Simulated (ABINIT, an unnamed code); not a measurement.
**YOF (P4/nmm): bands and cutoff in G0W0 with ABINIT**

Aim: raise bands and screening cutoff together for YOF (P4/nmm) and follow gap and time.

Calculated with ABINIT 10.8.3; LDA and many-body steps on it, plane waves.

Report form: the programs' logs are mostly left out.

## 1. The structure

The structure is tetragonal, space group P4/nmm (No. 129). Conventional cell: a = 3.832 Å, b = 3.832 Å, c = 5.447 Å, α = 90.00°, β = 90.00°, γ = 90.00°. Y has 4 O at 2.24 Å and 4 F at 2.48 Å nearest. Nearest to O lie 4 Y at 2.24 Å. F has 4 Y at 2.48 Å nearest. Farther neighbours and most contacts between anions are not listed.

The cell and positions are those that the Materials Project relaxed with its own functionals (PBE, PBE+U or r2SCAN), kept fixed.

## 2. Empty states on the mesh, 4×4×2 mesh, 288 bands

This step: ABINIT 10.8.3; DFT, LDA, plane waves, norm-conserving pseudopotentials.

The sums over transitions need many empty states on a uniform mesh; this step solves for them.

Contents of run.abi:

```
acell 3*1.0 Angstrom
rprim 
  3.832268950000 0.000000000000 0.000000000000
  0.000000000000 3.832268950000 0.000000000000
  0.000000000000 0.000000000000 5.446658780000
ntypat 3
znucl 39 8 9
natom 6
typat 1 1 2 2 3 3
xred 
  0.500000000000 0.000000000000 0.711475520000
  0.000000000000 0.500000000000 0.288524480000
  0.000000000000 0.000000000000 0.500000000000
  0.500000000000 0.500000000000 0.500000000000
  0.500000000000 0.500000000000 0.000000000000
  0.000000000000 0.000000000000 0.000000000000
pp_dirpath "pseudos"
pseudos "Y.upf, O.upf, F.upf"
ecut 36
ngkpt 4 4 2
nshiftk 1
shiftk 0 0 0
kptopt 1
chksymbreak 0
iscf -2
irdden 1
istwfk *1
nband 288
nbdbuf 26
tolwfr 1e-09
nstep 60
prtvol 0
indata_prefix "in"
outdata_prefix "out"
tmpdata_prefix "tmp"
```

Run with:

```
$ OMP_NUM_THREADS=1 mpirun -n 4 abinit run.abi > log
```

Elapsed: 3.7 min, on 4 MPI ranks of Intel Xeon Platinum 8559C (Emerald Rapids), shared host; peak memory 0.69 GiB; 15 min of CPU time.

This step gave:

* gap: 4.823 eV
* k of the valence top: 0.25, 0.25, 0.5
* k of the conduction bottom: 0, 0, 0
* least direct gap: 5.073 eV
* k points computed: 12
* lowest point of the top converged band, above the valence top: 108.1832 eV

On this mesh the gap is 4.823 eV.

The density comes from a self-consistent run that is not shown.

## 3. Screening, 4×4×2 mesh, 53 bands, screening to 76.2 eV

The RPA dielectric matrix is built and inverted for each q.

This step: RPA screening on LDA, plane waves, norm-conserving pseudopotentials.

Changes to run.abi since step 2:

```diff
@@ -24,10 +24,11 @@
 chksymbreak 0
-iscf -2
-irdden 1
 istwfk *1
-nband 288
-nbdbuf 26
-tolwfr 1e-09
-nstep 60
-prtvol 0
+occopt 1
+irdwfk 1
+optdriver 3
+nband 53
+ecuteps 2.8
+inclvkb 2
+awtr 1
+symchi 1
 indata_prefix "in"
```

Wall time 31 s (4 MPI ranks); peak memory 1.4 GiB.

This step gave:

| Item | Value |
| --- | --- |
| ε∞ with local fields, on this mesh, along the program's q direction | 3.248 |
| the same without local fields | 3.530 |
| plasma frequency | 28.76 eV |
| plane waves in the screening matrix | 123 |

Local fields lower ε∞ by 8 %. On a Γ-centred mesh this coarse the value itself is usually too large, while a short band sum pulls it down.

## 4. 53 bands, 76.2 eV

The self-energy is evaluated for the states that the input lists, and the levels follow from it, in one-shot runs by the linearised quasiparticle equation.

This step: G0W0 on LDA, plane waves, norm-conserving pseudopotentials.

Changes to run.abi since step 3:

```diff
@@ -27,8 +27,17 @@
 irdwfk 1
-optdriver 3
+optdriver 4
 nband 53
+gwcalctyp 0
+ecutsigx 36
+symsigma 1
+nkptgw 2
+kptgw 
+  0.2500000000 0.2500000000 0.5000000000
+  0.0000000000 0.0000000000 0.0000000000
+bdgw 
+  23 26
+  23 26
 ecuteps 2.8
-inclvkb 2
-awtr 1
-symchi 1
+irdscr 1
+ppmodel 1
 indata_prefix "in"
```

Run time: 5.5 s. Hardware: 4 MPI ranks; peak memory 0.97 GiB; 21 s of CPU time.

This step gave:

| Property | Result |
| --- | --- |
| G0W0 gap on the points computed | 6.818 eV |
| starting gap on the mesh | 4.823 eV |
| k of the valence top | 0.25, 0.25, 0.5 |
| k of the conduction bottom | 0, 0, 0 |
| Z at the valence top | 0.791 |
| Z at the conduction bottom | 0.87 |
| least direct G0W0 gap on the computed points | 7.072 eV |

The gap on the mesh goes from 4.82 eV to 6.82 eV, a correction of +2.00 eV.

## 5. Screening, 4×4×2 mesh, 121 bands, screening to 141.5 eV

This step: RPA screening on LDA, plane waves, norm-conserving pseudopotentials.

Changes to run.abi since step 4:

```diff
@@ -27,17 +27,8 @@
 irdwfk 1
-optdriver 4
-nband 53
-gwcalctyp 0
-ecutsigx 36
-symsigma 1
-nkptgw 2
-kptgw 
-  0.2500000000 0.2500000000 0.5000000000
-  0.0000000000 0.0000000000 0.0000000000
-bdgw 
-  23 26
-  23 26
-ecuteps 2.8
-irdscr 1
-ppmodel 1
+optdriver 3
+nband 121
+ecuteps 5.2
+inclvkb 2
+awtr 1
+symchi 1
 indata_prefix "in"
```

The job ended after 1.7 min (4 MPI ranks; peak memory 1.9 GiB).

Numbers from this step:

* ε∞ with local fields, on this mesh, along the program's q direction: 3.277
* the same without local fields: 3.626
* plasma frequency: 28.76 eV
* plane waves in the screening matrix: 319

## 6. 121 bands, 141.5 eV

This step: G0W0 on LDA, plane waves, norm-conserving pseudopotentials.

Changes to run.abi since step 5:

```diff
@@ -27,8 +27,17 @@
 irdwfk 1
-optdriver 3
+optdriver 4
 nband 121
+gwcalctyp 0
+ecutsigx 36
+symsigma 1
+nkptgw 2
+kptgw 
+  0.2500000000 0.2500000000 0.5000000000
+  0.0000000000 0.0000000000 0.0000000000
+bdgw 
+  23 26
+  23 26
 ecuteps 5.2
-inclvkb 2
-awtr 1
-symchi 1
+irdscr 1
+ppmodel 1
 indata_prefix "in"
```

Run time: 20 s. Hardware: 4 MPI ranks; peak memory 1.6 GiB.

This step gave:

```yaml
g0w0_gap_on_the_points_computed: 6.64 eV
starting_gap_on_the_mesh: 4.823 eV
k_of_the_valence_top: 0.25, 0.25, 0.5
k_of_the_conduction_bottom: 0, 0, 0
z_at_the_valence_top: 0.798
z_at_the_conduction_bottom: 0.865
least_direct_g0w0_gap_on_the_computed_points: 6.910 eV
```

Against G0W0 in ABINIT (4×4×2 mesh, 53 bands, screening to 76.2 eV, Godby-Needs plasmon pole), the gap moves by −0.178 eV.

## 7. Screening, 4×4×2 mesh, 262 bands, screening to 217.7 eV

This step: RPA screening on LDA, plane waves, norm-conserving pseudopotentials.

Changes to run.abi since step 6:

```diff
@@ -27,17 +27,8 @@
 irdwfk 1
-optdriver 4
-nband 121
-gwcalctyp 0
-ecutsigx 36
-symsigma 1
-nkptgw 2
-kptgw 
-  0.2500000000 0.2500000000 0.5000000000
-  0.0000000000 0.0000000000 0.0000000000
-bdgw 
-  23 26
-  23 26
-ecuteps 5.2
-irdscr 1
-ppmodel 1
+optdriver 3
+nband 262
+ecuteps 8
+inclvkb 2
+awtr 1
+symchi 1
 indata_prefix "in"
```

The job ended after 5.4 min (4 MPI ranks; peak memory 3.3 GiB).

This step gave:

| Property | Result |
| --- | --- |
| ε∞ with local fields, on this mesh, along the program's q direction | 3.276 |
| the same without local fields | 3.640 |
| plasma frequency | 28.76 eV |
| plane waves in the screening matrix | 585 |

## 8. 262 bands, 217.7 eV

This step: G0W0 on LDA, plane waves, norm-conserving pseudopotentials.

Changes to run.abi since step 7:

```diff
@@ -27,8 +27,17 @@
 irdwfk 1
-optdriver 3
+optdriver 4
 nband 262
+gwcalctyp 0
+ecutsigx 36
+symsigma 1
+nkptgw 2
+kptgw 
+  0.2500000000 0.2500000000 0.5000000000
+  0.0000000000 0.0000000000 0.0000000000
+bdgw 
+  23 26
+  23 26
 ecuteps 8
-inclvkb 2
-awtr 1
-symchi 1
+irdscr 1
+ppmodel 1
 indata_prefix "in"
```

The job ended after 1.9 min (4 MPI ranks; peak memory 3.6 GiB).

Numbers from this step:

* G0W0 gap on the points computed: 6.784 eV
* starting gap on the mesh: 4.823 eV
* k of the valence top: 0.25, 0.25, 0.5
* k of the conduction bottom: 0, 0, 0
* least direct G0W0 gap on the computed points: 7.046 eV

Against G0W0 in ABINIT (4×4×2 mesh, 121 bands, screening to 141.5 eV, Godby-Needs plasmon pole), the gap moves by +0.144 eV.

## 9. Side by side

Times are wall times on 4 MPI ranks of Intel Xeon Platinum 8559C (Emerald Rapids), shared host, good to a factor of about two. A run's time includes the screening step that it read.

```tsv
run	mesh	bands	screening cutoff (eV)	DFT gap (eV)	gap on the mesh (eV)	direct (eV)	ε∞ used	time
53 bands, 76.2 eV	4×4×2	53	76.2	4.823	6.818	7.072	3.25	36 s
121 bands, 141.5 eV	4×4×2	121	141.5	4.823	6.640	6.910	3.28	2.1 min
262 bands, 217.7 eV	4×4×2	262	217.7	4.823	6.784	7.046	3.28	7.3 min
```

## 10. Outcome

```yaml
53_bands_76p2_ev: 6.818 eV
121_bands_141p5_ev: 6.640 eV
262_bands_217p7_ev: 6.784 eV
known_limits: not at the basis limit; no spin-orbit coupling; coarse k mesh
```

**Reading.** From the first rung to the last the gap moves by −0.03 eV for 12 times the time. The gap turns back along the series, so no limit is drawn from it. In the G0W0 runs levels were corrected at 2 k points alone, so a gap called «on the mesh» is the least over those, and an edge elsewhere would be missed. The 4×4×2 mesh is coarse for this cell, which bears on the long-range parts of exchange and screening. The many-body steps are scalar-relativistic: spin-orbit coupling is not in them.

[Paths, hosts, dates, memory and timing lines, banners, echoed tables and standing remarks are left out of the program output.]

[Logs are printed without paths, hosts, clocks, repeated set-up lines and the standing remarks that a program may print on its own settings, such as how far it seeks lower states.]

[Runs of the session that timed out or met a known fault of the program may be left out.]

[Hosts, paths, dates, database ids (printed as entryN), source tags and the programs' standing remarks are cut or masked in the printed files.]

[G0W0 gaps are taken among the corrected bands and points alone; a level outside them can change the order at an edge.]

[Where the unnamed code stands beside ABINIT at settings called matched, ABINIT's density can come from a denser mesh and the files from another edition; pairs whose starting gaps differed by over 0.03 eV were left out, so agreement reads better than it is.]
